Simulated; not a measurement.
# S_N (0) in a 104-atom cell of Li9S3N (Pm-3m)

How does the lattice of Li9S3N (Pm-3m) respond to S_N at charge 0, and which states lie at the filling edge? The model is a cell of 104 host atoms with 1 N taken out and 1 S put in.

Program: an electronic-structure code. Level of theory: plane-wave PAW DFT, PBEsol; relaxation and single points of a defect supercell. Results are calculated unless marked as measured.

**1. Starting point**

The cell holds 104 atoms: 72 Li, 25 S and 7 N. Cell: a = 10.909 Å, b = 10.909 Å, c = 10.909 Å, α = 90.0°, β = 90.0°, γ = 90.0°. It derives from Li9S3N (space group Pm-3m). Nearest the centre at fractional (0.500, 0.500, 0.500): S104 at 0.00 Å, Li3 at 2.05 Å, Li27 at 2.05 Å, Li19 at 2.05 Å, Li60 at 2.05 Å, Li93 at 2.05 Å, Li69 at 2.05 Å, Li44 at 2.05 Å.

Known beforehand: the electronic dielectric constant, 4.54, and the static one, 11.18, from a response run on this crystal (DFPT, PBEsol) at that run's own cell.

The cell's shortest repeat is 10.9 Å.

The total moment is held at 1 μB.

**2. Relaxing the atoms, PBEsol**

Each atom starts 0.05 Å or so off its site in a random direction: a symmetric start keeps its symmetry, and would miss off-centre moves and Jahn–Teller distortions. Forces are taken at the zone centre alone. The electron count is odd, so at least one spin is unpaired; this run locks the moment at 1 μB.

File q0_M1.relax_smeared/input.yaml:

```yaml
crystal:
  lattice:
    - [10.90945604, 0.0, 0.0]
    - [0.0, 10.90945604, 0.0]
    - [0.0, 0.0, 10.90945604]
  atoms:
    - { symbol: Li, position: [0.39151863, 0.10848137, 0.39151863] }
    - { symbol: Li, position: [0.10848137, 0.10848137, 0.10848137] }
    - { symbol: Li, position: [0.39151863, 0.39151863, 0.39151863] }
    - { symbol: Li, position: [0.10848137, 0.39151863, 0.10848137] }
    - { symbol: Li, position: [0.39151863, 0.10848137, 0.10848137] }
    - { symbol: Li, position: [0.39151863, 0.39151863, 0.10848137] }
    - { symbol: Li, position: [0.25, 0.25, 0.25] }
    - { symbol: Li, position: [0.10848137, 0.39151863, 0.39151863] }
    - { symbol: Li, position: [0.10848137, 0.10848137, 0.39151863] }
    - { symbol: S, position: [0.25, 0.25, 0.0] }
    - { symbol: S, position: [0.0, 0.25, 0.25] }
    - { symbol: S, position: [0.25, 0.0, 0.25] }
    - { symbol: "N", position: [0.0, 0.0, 0.0] }
    - { symbol: Li, position: [0.39151863, 0.10848137, 0.89151863] }
    - { symbol: Li, position: [0.10848137, 0.10848137, 0.60848137] }
    - { symbol: Li, position: [0.39151863, 0.39151863, 0.89151863] }
    - { symbol: Li, position: [0.10848137, 0.39151863, 0.60848137] }
    - { symbol: Li, position: [0.39151863, 0.10848137, 0.60848137] }
    - { symbol: Li, position: [0.39151863, 0.39151863, 0.60848137] }
    - { symbol: Li, position: [0.25, 0.25, 0.75] }
    - { symbol: Li, position: [0.10848137, 0.39151863, 0.89151863] }
    - { symbol: Li, position: [0.10848137, 0.10848137, 0.89151863] }
    - { symbol: S, position: [0.25, 0.25, 0.5] }
    - { symbol: S, position: [0.0, 0.25, 0.75] }
    - { symbol: S, position: [0.25, 0.0, 0.75] }
    - { symbol: "N", position: [0.0, 0.0, 0.5] }
    - { symbol: Li, position: [0.39151863, 0.60848137, 0.39151863] }
    - { symbol: Li, position: [0.10848137, 0.60848137, 0.10848137] }
    - { symbol: Li, position: [0.39151863, 0.89151863, 0.39151863] }
    - { symbol: Li, position: [0.10848137, 0.89151863, 0.10848137] }
    - { symbol: Li, position: [0.39151863, 0.60848137, 0.10848137] }
    - { symbol: Li, position: [0.39151863, 0.89151863, 0.10848137] }
    - { symbol: Li, position: [0.25, 0.75, 0.25] }
    - { symbol: Li, position: [0.10848137, 0.89151863, 0.39151863] }
    - { symbol: Li, position: [0.10848137, 0.60848137, 0.39151863] }
    - { symbol: S, position: [0.25, 0.75, 0.0] }
    - { symbol: S, position: [0.0, 0.75, 0.25] }
    - { symbol: S, position: [0.25, 0.5, 0.25] }
    - { symbol: "N", position: [0.0, 0.5, 0.0] }
    - { symbol: Li, position: [0.39151863, 0.60848137, 0.89151863] }
    - { symbol: Li, position: [0.10848137, 0.60848137, 0.60848137] }
    - { symbol: Li, position: [0.39151863, 0.89151863, 0.89151863] }
    - { symbol: Li, position: [0.10848137, 0.89151863, 0.60848137] }
    - { symbol: Li, position: [0.39151863, 0.60848137, 0.60848137] }
    - { symbol: Li, position: [0.39151863, 0.89151863, 0.60848137] }
    - { symbol: Li, position: [0.25, 0.75, 0.75] }
    - { symbol: Li, position: [0.10848137, 0.89151863, 0.89151863] }
    - { symbol: Li, position: [0.10848137, 0.60848137, 0.89151863] }
    - { symbol: S, position: [0.25, 0.75, 0.5] }
    - { symbol: S, position: [0.0, 0.75, 0.75] }
    - { symbol: S, position: [0.25, 0.5, 0.75] }
    - { symbol: "N", position: [0.0, 0.5, 0.5] }
    - { symbol: Li, position: [0.89151863, 0.10848137, 0.39151863] }
    - { symbol: Li, position: [0.60848137, 0.10848137, 0.10848137] }
    - { symbol: Li, position: [0.89151863, 0.39151863, 0.39151863] }
    - { symbol: Li, position: [0.60848137, 0.39151863, 0.10848137] }
    - { symbol: Li, position: [0.89151863, 0.10848137, 0.10848137] }
    - { symbol: Li, position: [0.89151863, 0.39151863, 0.10848137] }
    - { symbol: Li, position: [0.75, 0.25, 0.25] }
    - { symbol: Li, position: [0.60848137, 0.39151863, 0.39151863] }
    - { symbol: Li, position: [0.60848137, 0.10848137, 0.39151863] }
    - { symbol: S, position: [0.75, 0.25, 0.0] }
    - { symbol: S, position: [0.5, 0.25, 0.25] }
    - { symbol: S, position: [0.75, 0.0, 0.25] }
    - { symbol: "N", position: [0.5, 0.0, 0.0] }
    - { symbol: Li, position: [0.89151863, 0.10848137, 0.89151863] }
    - { symbol: Li, position: [0.60848137, 0.10848137, 0.60848137] }
    - { symbol: Li, position: [0.89151863, 0.39151863, 0.89151863] }
    - { symbol: Li, position: [0.60848137, 0.39151863, 0.60848137] }
    - { symbol: Li, position: [0.89151863, 0.10848137, 0.60848137] }
    - { symbol: Li, position: [0.89151863, 0.39151863, 0.60848137] }
    - { symbol: Li, position: [0.75, 0.25, 0.75] }
    - { symbol: Li, position: [0.60848137, 0.39151863, 0.89151863] }
    - { symbol: Li, position: [0.60848137, 0.10848137, 0.89151863] }
    - { symbol: S, position: [0.75, 0.25, 0.5] }
    - { symbol: S, position: [0.5, 0.25, 0.75] }
    - { symbol: S, position: [0.75, 0.0, 0.75] }
    - { symbol: "N", position: [0.5, 0.0, 0.5] }
    - { symbol: Li, position: [0.89151863, 0.60848137, 0.39151863] }
    - { symbol: Li, position: [0.60848137, 0.60848137, 0.10848137] }
    - { symbol: Li, position: [0.89151863, 0.89151863, 0.39151863] }
    - { symbol: Li, position: [0.60848137, 0.89151863, 0.10848137] }
    - { symbol: Li, position: [0.89151863, 0.60848137, 0.10848137] }
    - { symbol: Li, position: [0.89151863, 0.89151863, 0.10848137] }
    - { symbol: Li, position: [0.75, 0.75, 0.25] }
    - { symbol: Li, position: [0.60848137, 0.89151863, 0.39151863] }
    - { symbol: Li, position: [0.60848137, 0.60848137, 0.39151863] }
    - { symbol: S, position: [0.75, 0.75, 0.0] }
    - { symbol: S, position: [0.5, 0.75, 0.25] }
    - { symbol: S, position: [0.75, 0.5, 0.25] }
    - { symbol: "N", position: [0.5, 0.5, 0.0] }
    - { symbol: Li, position: [0.89151863, 0.60848137, 0.89151863] }
    - { symbol: Li, position: [0.60848137, 0.60848137, 0.60848137] }
    - { symbol: Li, position: [0.89151863, 0.89151863, 0.89151863] }
    - { symbol: Li, position: [0.60848137, 0.89151863, 0.60848137] }
    - { symbol: Li, position: [0.89151863, 0.60848137, 0.60848137] }
    - { symbol: Li, position: [0.89151863, 0.89151863, 0.60848137] }
    - { symbol: Li, position: [0.75, 0.75, 0.75] }
    - { symbol: Li, position: [0.60848137, 0.89151863, 0.89151863] }
    - { symbol: Li, position: [0.60848137, 0.60848137, 0.89151863] }
    - { symbol: S, position: [0.75, 0.75, 0.5] }
    - { symbol: S, position: [0.5, 0.75, 0.75] }
    - { symbol: S, position: [0.75, 0.5, 0.75] }
    - { symbol: S, position: [0.5, 0.5, 0.5] }
  host:
    repeats: [2, 2, 2]
    atoms:
      - { symbol: Li, position: [0.78303726, 0.21696274, 0.78303726] }
      - { symbol: Li, position: [0.21696274, 0.21696274, 0.21696274] }
      # ... 11 more atoms of the perfect host
basis:
  ecutwfc: 420
  xc_grid: 2
hamiltonian:
  xc: pbesol
kpoints:
  mp_grid: { grid: [1, 1, 1] }
magnetization:
  spin_polarized: true
  initial_magnetization: 1
  spin_locking: { lock_magnetization: hard }
scf:
  occupations: { method: fermi_dirac, width: 0.01 }
  max_iter: 80
output:
  forces: true
  charged_corrections:
    epsilon: 4.54
    static_epsilon: 11.18
    defect_position: [0.5, 0.5, 0.5]
relax:
  f_tol: 0.01
  max_steps: 80
  random_displacement: { amplitude: 0.05, seed: 7850 }
checkpoint:
  write: "../q0_M1.relax_smeared.run"
  compress: false
  write_wavefunctions: true
  write_every: 100000
```

Run with:

```sh
> dft run input.yaml --threads 4 --pin off --max-ram 7536MiB --backend cpu --events-out ev --progress --plain --runs-dir out
```

Numbers of over 12 decimals in the logs are rounded to 6 here.

The program printed:

```text
[... repeated set-up lines and file paths are left out, and long positions are rounded to six places ...]
Engine: dft, aarch64-unknown-linux-gnu
Pseudopotentials: kind: paw
Pseudopotential: Li, paw, valence charge 3, recommended cutoff 420 eV (normal), Li.paw
Pseudopotential: S, paw, valence charge 6, recommended cutoff 420 eV (normal), S.paw
Pseudopotential: N, paw, valence charge 5, recommended cutoff 420 eV (normal), N.paw
Functional definition: PBEsol
  exchange = pbesol_x
  correlation = pbesol_c
Crystal: 104 atoms, lattice volume = 1298.402 Å³
Basis set: ecut = 420 eV, 25413 PW (Γ), exchange–correlation on 150×150×150 points (8 copies of the dense FFT grid, shifted against one another)
Bands: 305, of which v1, the nominal top of the filled ones, is band 201 counted from 1 (200 counted from 0)
Symmetry: 1 space group operations
k-points: 1
Non-local potential: Li, projectors of the file, l = 0: 3, l = 1: 2, l = 2: 1
Non-local potential: S, projectors of the file, l = 0: 2, l = 1: 2, l = 2: 2
Non-local potential: N, projectors of the file, l = 0: 2, l = 1: 2, l = 2: 1
PAW form: soft (Blöchl's): semilocal exchange-correlation on the pseudo side does not see the compensation charge
PAW frozen core: S, regenerated for the run's functional, and the local potential with it (the file was generated under x = pbe(κ = 0.804, μ = 0.219515), c = pbe(β = 0.066725))
PAW frozen core: N, regenerated for the run's functional, and the local potential with it (the file was generated under x = pbe(κ = 0.804, μ = 0.219515), c = pbe(β = 0.066725))
PAW one-centre angular grid: Li, 110 points (default); XC on 64 Gauss nodes
PAW one-centre angular grid: S, 110 points (default); XC on 64 Gauss nodes
PAW one-centre angular grid: N, 110 points (default); XC on 64 Gauss nodes
Initial density: superposition of atomic densities (chi_scale 0.1, normalization cell, long waves kept (reshape's long-wave potential 0.11 eV rms))
Starting moments: Σ|m| = 1 μB on 104 of 104 sites
Initial wavefunctions: pseudopotential atomic-orbital guess
Functional: x = pbesol(κ = 0.804, μ = 0.123457), c = pbesol(β = 0.046)
SCF iter   1: F=—  HF=-39509.513110 eV  |F-HF|=—  |Δ(HF+E_count)|=         —  Δρ=2.04e-2 (↑1.92e-2 ↓2.04e-2)  dr2=4.51e1  dr2_m=1.75e-2  M=1.000 μB ∫|m|=1.001 μB  β_m=0.30  ethr=3.10e-3  ⟨swp⟩=6.0  Hψ=2668  notcnv=0  defer=174
preconditioner: auto → Resta (q_TF=auto, 2.243 Å⁻¹)  ε∞=3.4  [insulator: Δε(μ)=0.057 eV  Ē_g=10.540 eV  σ=0.010 eV  W_gap=0.89  n_scr=250 (ndim 8)  ℏωp=16.5 eV  f_vac=0.000  D(μ)=10.25/eV (n_scr^D=32)  ε∞_Penn≈3.4]
spin=Collinear: Resta preconditioning applied to the charge; magnetization (m = ρ↑ − ρ↓) channel mixes plain (no charge-response kernel on spin).
SCF iter   2: F=—  HF=-39500.338493 eV  |F-HF|=—  |Δ(HF+E_count)|=    9.17e0  Δρ=1.24e-2 (↑1.14e-2 ↓1.24e-2)  dr2=1.40e1  dr2_m=9.25e-3  M=1.000 μB ∫|m|=1.018 μB  β_m=0.44  ethr=3.10e-3  ⟨swp⟩=2.0  Hψ=971  notcnv=0  defer=195
SCF iter   3: F=—  HF=-39496.710558 eV  |F-HF|=—  |Δ(HF+E_count)|=    3.63e0  Δρ=6.09e-3 (↑5.78e-3 ↓6.09e-3)  dr2=2.76e0  dr2_m=1.77e-3  M=1.000 μB ∫|m|=1.092 μB  β_m=0.62  ethr=3.10e-3  ⟨swp⟩=2.0  Hψ=622  notcnv=0  defer=195
SCF iter   4: F=—  HF=-39495.944736 eV  |F-HF|=—  |Δ(HF+E_count)|=   7.66e-1  Δρ=1.07e-3 (↑1.07e-3 ↓1.07e-3)  dr2=7.34e-2  dr2_m=1.27e-4  M=1.000 μB ∫|m|=1.203 μB  β_m=0.72  ethr=6.87e-4  ⟨swp⟩=2.5  Hψ=757  notcnv=0  defer=198
SCF iter   5: F=—  HF=-39495.957838 eV  |F-HF|=—  |Δ(HF+E_count)|=   1.31e-2  Δρ=5.67e-4 (↑5.57e-4 ↓5.67e-4)  dr2=1.76e-2  dr2_m=1.82e-5  M=1.000 μB ∫|m|=1.234 μB  β_m=0.71  ethr=1.83e-5  ⟨swp⟩=2.5  Hψ=631  notcnv=0  defer=198
SCF iter   6: F=—  HF=-39495.958255 eV  |F-HF|=—  |Δ(HF+E_count)|=   4.17e-4  Δρ=2.98e-4 (↑2.98e-4 ↓2.98e-4)  dr2=5.21e-3  dr2_m=4.68e-6  M=1.000 μB ∫|m|=1.240 μB  β_m=0.66  ethr=4.38e-6  ⟨swp⟩=2.0  Hψ=630  notcnv=0  defer=198
SCF iter   7: F=—  HF=-39495.958162 eV  |F-HF|=—  |Δ(HF+E_count)|=   9.39e-5  Δρ=7.00e-5 (↑7.00e-5 ↓6.82e-5)  dr2=3.05e-4  dr2_m=8.83e-7  M=1.000 μB ∫|m|=1.244 μB  β_m=0.78  ethr=1.30e-6  ⟨swp⟩=2.0  Hψ=618  notcnv=0  defer=198
SCF iter   8: F=—  HF=-39495.957288 eV  |F-HF|=—  |Δ(HF+E_count)|=   8.73e-4  Δρ=2.21e-5 (↑2.21e-5 ↓2.17e-5)  dr2=3.37e-5  dr2_m=1.55e-7  M=1.000 μB ∫|m|=1.247 μB  β_m=0.79  ethr=7.61e-8  ⟨swp⟩=2.0  Hψ=817  notcnv=0  defer=198
SCF iter   9: F=—  HF=-39495.957294 eV  |F-HF|=—  |Δ(HF+E_count)|=   5.65e-6  Δρ=1.64e-5 (↑1.64e-5 ↓1.59e-5)  dr2=1.71e-5  dr2_m=3.62e-8  M=1.000 μB ∫|m|=1.247 μB  β_m=0.64  ethr=8.40e-9  ⟨swp⟩=2.0  Hψ=619  notcnv=0  defer=198
SCF iter  10: F=—  HF=-39495.957291 eV  |F-HF|=—  |Δ(HF+E_count)|=   2.74e-6  Δρ=3.30e-6 (↑3.30e-6 ↓2.18e-6)  dr2=6.93e-7  dr2_m=1.54e-8  M=1.000 μB ∫|m|=1.248 μB  β_m=0.82  ethr=6.23e-10  ⟨swp⟩=2.0  Hψ=1366  notcnv=0
SCF iter  11: F=-39495.957291 eV  HF=-39495.957291 eV  |F-HF|=2.86e-7  |Δ(HF+E_count)|=   1.29e-7  Δρ=2.35e-6 (↑2.27e-6 ↓2.35e-6)  dr2=3.95e-7  dr2_m=1.54e-9  M=1.000 μB ∫|m|=1.248 μB  ethr=1.73e-10  ⟨swp⟩=3.0  Hψ=1275  notcnv=0
SCF 1 converged in 11 iterations: F = -39495.957291 eV  dr2 = 3.95e-7
  greatest PAW one-centre occupation: 1.000 electrons in one spin orbital (limit 2), on the Li atom at site 59 (counted from 0), in its partial waves of l = 0
relax step   1: F+E_penalty+E_count = -39495.95729094 eV  Δ(F+E_penalty+E_count) = +0.000e0 eV  max|allowed force component| = 1.734e0 eV/Å  Δτ_max = 0.0000 Å  (11 SCF iters, dr2 threshold 2.50e-6 eV, accepted)
[...]
relax step   2: F+E_penalty+E_count = -39498.08531221 eV  Δ(F+E_penalty+E_count) = -2.128e0 eV  max|allowed force component| = 8.718e-1 eV/Å  Δτ_max = 0.1338 Å  (6 SCF iters, dr2 threshold 1.00e-4 eV, accepted)
relax step   3: F+E_penalty+E_count = -39498.95519191 eV  Δ(F+E_penalty+E_count) = -8.699e-1 eV  max|allowed force component| = 8.934e-2 eV/Å  Δτ_max = 0.1834 Å  (7 SCF iters, dr2 threshold 4.75e-5 eV, accepted)
relax step   4: F+E_penalty+E_count = -39498.96983188 eV  Δ(F+E_penalty+E_count) = -1.464e-2 eV  max|allowed force component| = 6.311e-2 eV/Å  Δτ_max = 0.0341 Å  (10 SCF iters, dr2 threshold 4.99e-7 eV, accepted)
relax step   5: F+E_penalty+E_count = -39498.85954720 eV  Δ(F+E_penalty+E_count) = +1.103e-1 eV  max|allowed force component| = 1.792e-1 eV/Å  Δτ_max = 0.0577 Å  (9 SCF iters, dr2 threshold 2.49e-7 eV, rejected (line search))
relax step   6: F+E_penalty+E_count = -39498.98412894 eV  Δ(F+E_penalty+E_count) = -1.430e-2 eV  max|allowed force component| = 1.376e-2 eV/Å  Δτ_max = 0.0114 Å  (9 SCF iters, accepted)
relax step   7: F+E_penalty+E_count = -39498.90870927 eV  Δ(F+E_penalty+E_count) = +7.542e-2 eV  max|allowed force component| = 1.095e-1 eV/Å  Δτ_max = 0.0296 Å  (9 SCF iters, rejected (line search))
relax step   8: F+E_penalty+E_count = -39498.98506892 eV  Δ(F+E_penalty+E_count) = -9.400e-4 eV  max|allowed force component| = 4.692e-3 eV/Å  Δτ_max = 0.0035 Å  (10 SCF iters, accepted)
relax step   9: F+E_penalty+E_count = -39498.98526896 eV  Δ(F+E_penalty+E_count) = -2.000e-4 eV  max|allowed force component| = 3.767e-3 eV/Å  Δτ_max = 0.0017 Å  (8 SCF iters, accepted)
[...]
relax step  10: F+E_penalty+E_count = -39498.98541070 eV  Δ(F+E_penalty+E_count) = -1.417e-4 eV  max|allowed force component| = 3.861e-3 eV/Å  Δτ_max = 0.0019 Å  (8 SCF iters, accepted)
NSCF: frozen V_eff on 1 k-points
the band table was solved once a step of the walk had ended and its energy, with any forces and stress, was formed, with the checks that follow a solve (2611 applications of the Hamiltonian). They found nothing against the state; [...]
SCF converged after 8 iterations
Stability checked in part: among states of this total moment the steps that led to this state did not find it unstable. No probe was made; neither looks for a lower state of another moment (fixed_total_moment; see scf.lower_state_search)
Magnetization: 1.0000 μB (201.0000 up, 200.0000 down)
Absolute magnetization: 1.2848 μB (∫|ρ↑−ρ↓|, with the PAW one-centre terms)
Spin contamination: 0.0026 ħ² per cell (⟨S²⟩ above its minimum at these occupations)
Per-site moments (μB) at R_I (Å): [(0.00226272, 0.843835), (0.0019721, 0.834032), (0.00323495, 0.956833), [... 101 left out ...]
Free energy (F): -39498.985411 eV
Harris-Foulkes:  -39498.985411 eV  (|F-HF|=7.06e-10)
Internal energy: -39498.985156 eV  (E = F + TS)
E sigma→0 (E₀):  -39498.985283 eV
Entropy (-TS):   -0.000255 eV (-0.002 meV/atom)
Fermi energy:    6.065596 (↑ 6.065629, ↓ 4.981185) eV
--- Per-component energies (eV) ---
  E_band       = -5921.814888
  E_kinetic    = 5246.907444
  E_local      = -12585.645596  (includes V_loc(G=0)·N_el)
  E_nonlocal   = -1350.816773
  E_hartree    = 3827.207252
  E_xc         = -3643.164477
  E_vxc        = -3787.069247  (∫ρ·V_xc dr)
  E_paw        = -16873.809114  (= ΣΔE_a)
  E_vpaw       = -1099.607471  (= ΣTr[D̂ρ^β])
  E_aug_tail   = 0.002141  (compensation charges beyond the density's cutoff)
  E_ewald      = -14121.411458
  E_core_change = 1.745424  (= ΣΔE_core)
  E_smearing   = -0.000255  (= −TS)
  E_closure    = -0.000000  (closes the sum)
  Σ components = -39498.985411   (vs F -39498.985411, Δ=0.00e0)
--- Forces (eV/Å), atoms counted from 1 ---
  atom   1  Li     0.00020119    -0.00202637    -0.00158424
  atom   2  Li    -0.00042384    -0.00156355     0.00260501
  atom   3  Li    -0.00027620     0.00281067    -0.00218997
  [... 15 atoms left out ...]
  atom  19  Li     0.00005673     0.00307945     0.00242785
  [... 7 atoms left out ...]
  atom  27  Li    -0.00013883    -0.00288442    -0.00257380
  [... 16 atoms left out ...]
  atom  44  Li     0.00003557    -0.00272182     0.00215942
  [... 6 atoms left out ...]
  atom  51  S     -0.00090074     0.00004463     0.00006033
  [... 8 atoms left out ...]
  atom  60  Li     0.00043573     0.00226239    -0.00247584
  [... 8 atoms left out ...]
  atom  69  Li     0.00049757     0.00260229     0.00271216
  [... 17 atoms left out ...]
  atom  87  Li     0.00000793    -0.00250298    -0.00255644
  [... 5 atoms left out ...]
  atom  93  Li     0.00052091    -0.00284457     0.00252764
  [... 10 atoms left out ...]
  atom 104  S     -0.00053936     0.00016215     0.00001115
  max |Σ_I F_I| component: 8.15e-6 eV/Å
--- Band table (eV) ---
  k-point 0 ↑: bands = ["-41.5358", "-41.5358", "-41.5358", "-41.5358", [... 297 left out ...] "11.3439", "11.3670", "11.4612", "11.4622"]
  k-point 0 ↓: bands = ["-41.5359", "-41.5358", "-41.5358", "-41.5358", [... 297 left out ...] "11.3745", "11.3909", "11.4816", "11.4823"]
--- Relaxed structure (10 steps of the walk, 8 accepted, 0 SCFs on fresh bases) ---
  F+E_penalty+E_count = -39498.98541070 eV   max|allowed force component| = 3.861e-3 eV/Å
  atoms:
    - { symbol: Li, position: [0.391313, 0.108181, 0.392205] }
    - { symbol: Li, position: [0.106251, 0.107403, 0.106962] }
    - { symbol: Li, position: [0.377334, 0.375739, 0.378283] }
    [... 15 atoms left out ...]
    - { symbol: Li, position: [0.377311, 0.375697, 0.622367] }
    [... 7 atoms left out ...]
    - { symbol: Li, position: [0.377318, 0.623795, 0.378341] }
    [... 16 atoms left out ...]
    - { symbol: Li, position: [0.377318, 0.623752, 0.622417] }
    [... 6 atoms left out ...]
    - { symbol: S, position: [0.247533, 0.499719, 0.752365] }
    [... 8 atoms left out ...]
    - { symbol: Li, position: [0.621711, 0.375740, 0.378319] }
    [... 8 atoms left out ...]
    - { symbol: Li, position: [0.621701, 0.375730, 0.622386] }
    [... 17 atoms left out ...]
    - { symbol: Li, position: [0.621714, 0.623772, 0.378314] }
    [... 5 atoms left out ...]
    - { symbol: Li, position: [0.621697, 0.623783, 0.622389] }
    [... 10 atoms left out ...]
    - { symbol: S, position: [0.499516, 0.499750, 0.500353] }
```

Run time: 3.4 min. Hardware: 4 threads of Arm Neoverse V1, shared host; peak memory 2.4 GiB.

The steps of the relaxation:

```tsv
step	energy less that of the first step (eV)	largest force component (eV/Å)
1	0.0000	1.7336
2	-2.1280	0.8718
3	-2.9979	0.0893
4	-3.0125	0.0631
5	-2.9023	0.1792
6	-3.0268	0.0138
7	-2.9514	0.1095
8	-3.0278	0.0047
9	-3.0280	0.0038
10	-3.0281	0.0039
```

Relaxation steps 5, 7 were tried and not accepted.

The atoms that moved most (Å, from the sites as typed, ahead of the random displacement, the mean shift of all atoms taken out):

```tsv
atom	dx	dy	dz	length
Li19	-0.150	-0.170	0.148	0.270
Li3	-0.149	-0.169	-0.148	0.270
Li44	-0.150	0.169	0.148	0.270
Li27	-0.150	0.170	-0.148	0.270
Li87	0.150	0.170	-0.148	0.270
Li93	0.149	0.170	0.148	0.270
Li60	0.150	-0.169	-0.148	0.270
Li69	0.149	-0.170	0.148	0.270
```

The largest force component ends at 0.0039 eV/Å, within the tolerance of 0.01 eV/Å. The energy fell by 3.03 eV, counted from the randomly displaced start.

Neighbours of S104 at the end:

```tsv
atom	distance (Å)
Li69	2.319
Li60	2.319
Li93	2.320
Li27	2.320
Li87	2.320
Li44	2.320
Li3	2.320
Li19	2.320
```

(Part 1 of 2 ends here.)

[Logs are printed without paths, hosts, clocks, repeated set-up lines and the standing remarks that a program may print on its own settings, such as how far it seeks lower states.]

[Hosts, paths, dates, database ids (printed as entryN), source tags and the programs' standing remarks are cut or masked in the printed files.]

[A defect's name tells the site on which it was built; relaxed atoms can leave that site.]

[For some hosts the program warned that the k-mesh of the response run may be too coarse for force constants and the static dielectric constant; such warnings are not shown here.]
